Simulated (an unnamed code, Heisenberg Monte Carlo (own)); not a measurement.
# NiHO2: checking a spin model with pencil and paper

Given the computed couplings of NiHO2, work out by hand what they imply, and check the program's own numbers.

Main program and level: unnamed code; PBEsol with U = 7.8 eV on Ni d; plane-wave spin-polarised DFT, collinear, default PAW files, exchange couplings from one run's states.

In doubt: couplings from runs with rigid moments are approximate, which bears on exchange couplings and what follows from them.

**1. Starting point**

The structure is monoclinic, space group Cm (No. 8). Conventional cell: a = 5.352 Å, b = 2.853 Å, c = 4.549 Å, α = 90.00°, β = 104.45°, γ = 90.00°. Ni has 6 O at 1.91 to 2.13 Å nearest. Nearest to H lie 1 O at 1.09 Å. Nearest to O lie 1 H at 1.09 Å and 3 Ni at 1.92 to 2.13 Å. Nearest to O lie 1 H at 1.38 Å and 3 Ni at 1.91 to 2.12 Å. Farther neighbours and most contacts between anions are not listed.

**2. What the run gave**

The input, input.yaml:

```yaml
crystal:
  lattice:
    - [2.675885, -1.426253, 0.0]
    - [2.675885, 1.426253, 0.0]
    - [-1.135468, 0.0, 4.404821]
  atoms:
    - { symbol: Ni, position: [0.002238, 0.002238, 0.997543], spin: 1.3 }
    - { symbol: H, position: [0.491793, 0.491793, 0.468158] }
    - { symbol: O, position: [0.401296, 0.401296, 0.225562] }
    - { symbol: O, position: [0.604673, 0.604673, 0.775487] }
magnetization:
  spin_polarized: true
kpoints:
  mp_grid: { grid: [12, 12, 6] }
  band_path:
    path:
      - [0.0, 0.0, 0.0]
      - [-0.3257423285, 0.3257423285, 0.0]
      - [0.3257423285, 0.6742576715, 0.0]
      - [0.5, 0.5, 0.0]
      - [0.0, 0.0, 0.0]
      - [0.5, 0.5, -0.5]
      - [0.3034982678, 0.6965017322, -0.5]
    npoints: 11
hamiltonian:
  xc: pbesol
  hubbard:
    sites: [{ species: Ni, l: d, u_eff: 7.8, starting_ns: occupation_matrices }]
scf:
  occupations: { method: fermi_dirac, width: 0.05 }
  lower_state_search: "off"
output:
  write_bands: true
  eigenstates:
    nscf_kmesh: { grid: [12, 12, 8] }
    top_band: c32
    exchange_couplings: { magnetic: [{ species: Ni }] }
checkpoint:
  read: ground.run
```

Run with:

```
> dft run input.yaml --threads 2 --pin off --max-ram 5120MiB --backend cpu --events-out ev --progress --plain --runs-dir out
```

Numbers of over 12 decimals in the logs are rounded to 6 here.

Log:

```text
[...]
k-point 0 ↑: bands = [... 12 lower, 6.1523, 6.2742, 6.6358, 7.6231, 8.5761, 12.8045, 16.9636, 21.1146, ... 1 higher]
  k-point 1 ↑: bands = [... 12 lower, 6.2219, 6.2268, 6.3409, 7.5841, 8.5162, 13.2587, 16.5744, 20.7635, ... 1 higher]
  k-point 2 ↑: bands = [... 12 lower, 5.5266, 6.3714, 6.4389, 7.4877, 8.3846, 14.1816, 15.9742, 19.8787, ... 1 higher]
  k-point 241 ↓: bands = [... 12 lower, 4.5539, 5.1682, 6.1512, 11.1601, 11.3771, 16.7080, 17.8916, 19.3962, ... 1 higher]
Occupation matrices written to <dir>
[key lines of the parts left out:]
SCF converged after 16 iterations
Magnetization: 1.0000 μB (16.0000 up, 15.0000 down)
Free energy (F): -6938.024400 eV
Fermi energy:    7.427694 eV
```

The job ended after 16 min (2 threads of Arm Neoverse V1, shared host; peak memory 1.2 GiB; 32 min of CPU time).

This run about the ferromagnetic state, at constrained moments, gave the couplings below. The convention is E = −Σ J_ij e_i·e_j over ordered pairs of unit vectors, so every pair counts twice and J > 0 favours parallel moments. The Ni atoms that carry the moments see the same couplings, so one of them stands for all; s is +1 for neighbours whose moment is parallel in this state and −1 for opposed ones.

```csv
distance (Å),neighbours z,s,J (meV)
2.85,2,+1,5.46
3.03,4,+1,2.99
4.55,2,+1,1.85
4.88,4,+1,3.17
5.05,4,+1,0.0699
5.35,2,+1,0.0232
5.37,4,+1,0.249
5.71,2,+1,0.927
6.00,4,+1,0.0325
6.06,4,+1,1.04
```

Shells beyond 6.06 Å are left out: from this cut on the running sum stays, over the next shells, within 2.5 % of the sum out to 11.6 Å, so closeness to the program's value is partly built in; the exercise shows the formula.

**3. Mean-field temperature**

In mean field each spin sees h = 2 J₀ m along its own direction, with J₀ = Σ z s J (the 2 comes from counting each pair twice). For classical unit spins m = coth x − 1/x with x = h/k_BT, which is x/3 for small x, so order sets in at k_BT = 2 J₀/3.

| distance (Å) | z × s × J | term (meV) | running J₀ (meV) | 2 J₀/3k_B (K) |
| --- | --- | --- | --- | --- |
| 2.85 | 2 × (+1) × (5.46) | 10.9 | 10.9 | 84.5 |
| 3.03 | 4 × (+1) × (2.99) | 12.0 | 22.9 | 177 |
| 4.55 | 2 × (+1) × (1.85) | 3.7 | 26.6 | 206 |
| 4.88 | 4 × (+1) × (3.17) | 12.7 | 39.3 | 304 |
| 5.05 | 4 × (+1) × (0.0699) | 0.280 | 39.5 | 306 |
| 5.35 | 2 × (+1) × (0.0232) | 0.0464 | 39.6 | 306 |
| 5.37 | 4 × (+1) × (0.249) | 0.996 | 40.6 | 314 |
| 5.71 | 2 × (+1) × (0.927) | 1.85 | 42.4 | 328 |
| 6.00 | 4 × (+1) × (0.0325) | 0.13 | 42.6 | 329 |
| 6.06 | 4 × (+1) × (1.04) | 4.16 | 46.7 | 362 |

With k_B = 0.08617 meV/K: T = 2 × 46.73 / (3 × 0.08617) = 362 K. The program, summing all shells, gives 358 K.

**4. Spin waves**

A small precession e_i ∝ exp(iq·R_i) about the ferromagnet obeys ħω(q) = (2g/μ)[J(0) − J(q)], without damping, with g = 2, μ = 1.000 the moment in Bohr magnetons that a rotation carries, and J(q) = Σ J cos(q·R). At the point C, q = (-0.326, 0.326, 0.000) in fractions of the reciprocal vectors:

| distance (Å) | z | Σ cos(q·R) | (z − Σ cos) × J (meV) |
| --- | --- | --- | --- |
| 2.85 | 2 | -1.16 | 17.3 |
| 3.03 | 4 | -1.83 | 17.4 |
| 4.55 | 2 | 2.00 | 0 |
| 4.88 | 4 | -1.83 | 18.5 |
| 5.05 | 4 | 3.96 | 0.00289 |
| 5.35 | 2 | 2.00 | 0 |
| 5.37 | 4 | -2.32 | 1.57 |
| 5.71 | 2 | -0.65 | 2.46 |
| 6.00 | 4 | -1.83 | 0.190 |
| 6.06 | 4 | -2.32 | 6.58 |

The sum is 64.0 meV, so ħω = 4 × 63.98 / 1.000 = 256 meV. The program's branch has 258 meV there.

**5. Long waves**

For small q, 1 − cos(q·R) ≈ (q·R)²/2, and the mean over directions gives q²R²/6. So ħω = D q² with D = (4/μ) Σ z J R²/6 = 555 meV Å² from the listed shells; the program's fit gives 556 meV Å². The two agree.

**6. Energies of other orders**

The energy of a collinear order is −Σ z s J a spin, with the signs s of that order. Summed by program over every pair out to 11.6 Å, against the free energies of self-consistent runs at a smearing of 0.05 eV (meV a magnetic atom, above «ferro +»; q in fractions of the reciprocal vectors of the smallest cell):

| typed order | from the couplings | self-consistent | largest moment (μB) |
| --- | --- | --- | --- |
| antiferro q=(1/2,1/2,1/2) +− | 32.7 | 27.6 | 1.31 |
| antiferro q=(0,1/2,0) +− | 47.2 | 50.0 | 1.28 |
| antiferro q=(1/2,1/2,0) +− | 51.3 | 55.9 | 1.29 |
| antiferro q=(0,1/2,1/2) +− | 55.0 | 56.7 | 1.27 |

**7. What came out**

```json
{
  "J₀ from the table": "46.7 meV",
  "mean-field temperature by hand": "362 K",
  "mean-field temperature of the program": "358 K",
  "magnon at C, by hand and by the program": "256 and 258 meV",
  "spin-wave stiffness, by hand and by the program": "555 and 556 meV Å²"
}
```

**Reading.** The table gives J₀ = 46.7 meV and a mean-field temperature of 362 K, 0.86 % from the program's value. Summed by distance, the neighbours at 4.88 Å support the order most, with 12.7 meV. The couplings miss the energies of the other orders by up to 18 %; leaving out the last 1 Å of pairs moves the sums by up to 0.0522 meV. Fluctuations lower the estimate: 288 K by Tyablikov, 275 K by Monte Carlo (own code), smoothed heat-capacity peak and 303 K by its susceptibility peak, against 358 K in mean field.

To bear in mind: In sibling runs with other settings (the kind of rotation and strain; 1 of 3 at rigid moments) the mean-field temperature, where this order stays the lowest by its couplings, runs from 261 to 423 K. This exercise is set only for crystals whose listed pairs give the program's mean-field value within 4 %, so that agreement is no test of the method. Temperatures are for classical spins of fixed length. The cell is a computed entry of a database, at its computed volume; whether it is the phase that this substance takes at low temperature was not checked, so the results belong to this structure alone. The program's own search for lower states was off in the run that this rests on. This state has no gap, for one spin at least. Whether the real crystal is a metal was not checked: correlation or a distortion that this level or cell lacks can open a gap in such compounds, and a U can create order in a metal.

[Logs and program files are shortened in this print: banners, set-up blocks, solver, clock and traceback lines can be left out without a mark of their own.]

[Logs are printed without paths, hosts, clocks, repeated set-up lines and the standing remarks that a program may print on its own settings, such as how far it seeks lower states.]

[Hosts, paths, dates, database ids (printed as entryN), source tags and the programs' standing remarks are cut or masked in the printed files.]

[Where a cell is said to come from a database of computed structures, the database is the Materials Project.]
